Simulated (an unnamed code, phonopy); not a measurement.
# KCl (Sylvite): free energy at 300 K against volume, fitted and tested on a withheld row

System: KCl (Sylvite), 1 K and 1 Cl in the cell, space group Fm-3m. From the study “How KCl (Sylvite, Fm-3m) expands on warming”.

Method: DFT LDA, scalar-relativistic, plane waves, PAW (unnamed code).

Results; the value marked ? is withheld:

```
volume (Å³/atom)  free energy at 300 K (meV/atom)
           28.05                                ?
          28.473                             5.62
          28.728                             5.23
          29.422                             5.61
          30.134                             7.95
          30.862                            12.08
          31.608                            17.83
```

Q: Choose a law, fit it, and give the withheld free energy at 300 K (volume = 28.05 Å³/atom).

**Law.** Energy against volume follows the Birch–Murnaghan form, which is a polynomial in the Eulerian strain: third order, a cubic in t = (V/29.422)^(−2/3) − 1. In symbols, E = c0 + c1 t + c2 t² + c3 t³, with free energy at 300 K in meV/atom.

**Fit.** Least squares on 6 rows gives c0 = 5.61, c1 = -87.2946, c2 = 3900.25 and c3 = 3363.7.

```
volume (Å³/atom)          t  computed     fit  computed − fit
          28.473   0.022098      5.62   5.622          -0.002
          28.728   0.016041      5.23   5.227           0.003
          29.422          0      5.61   5.610           0.000
          30.134  -0.015815      7.95   7.953          -0.003
          30.862  -0.031353     12.08  12.077           0.003
          31.608  -0.046655     17.83  17.831          -0.001
```

The slope vanishes at t = 0.01103, so the minimum lies at V = 29.422 × (1 + t)^(−3/2) = 28.94 Å³/atom. There B = V d²E/dV² = (4/9)(1 + t)² (d²E/dt²) / V = 20.2 GPa.

**Prediction.** At volume = 28.05 Å³/atom, t = 0.032348, so the law predicts 6.981 meV/atom. The computed value is 6.98 meV/atom, within one unit of its last digit of the prediction. The row lies beyond the fitted rows, so this is an extrapolation. The miss is of the size of the rounding of the printed values.

Measured cost of this study's runs, whether or not they are used above (unnamed code, LDA, KCl, 2 atoms), all on 4 threads of Arm Neoverse V2, shared host:

| run | k-mesh | cutoff | q-mesh | runs | wall time |
| --- | --- | --- | --- | --- | --- |
| SCF | 6×6×6 | 420 eV | – | 1 | 0.79 s |
| cell relaxation | 6×6×6 | 420 eV | – | 2 | 1 to 1.2 s each |
| cell relaxation | 8×8×8 | 420 eV | – | 1 | 1 s |
| DFPT phonons and thermal expansion | 8×8×8 | 487.2 eV | 2×2×2 | 1 | 2 min |

[Logs are printed without paths, hosts, clocks, repeated set-up lines and the standing remarks that a program may print on its own settings, such as how far it seeks lower states.]

[Hosts, paths, dates, database ids (printed as entryN), source tags and the programs' standing remarks are cut or masked in the printed files.]

[A step with changed settings may run another functional than the one named; its input shows which.]
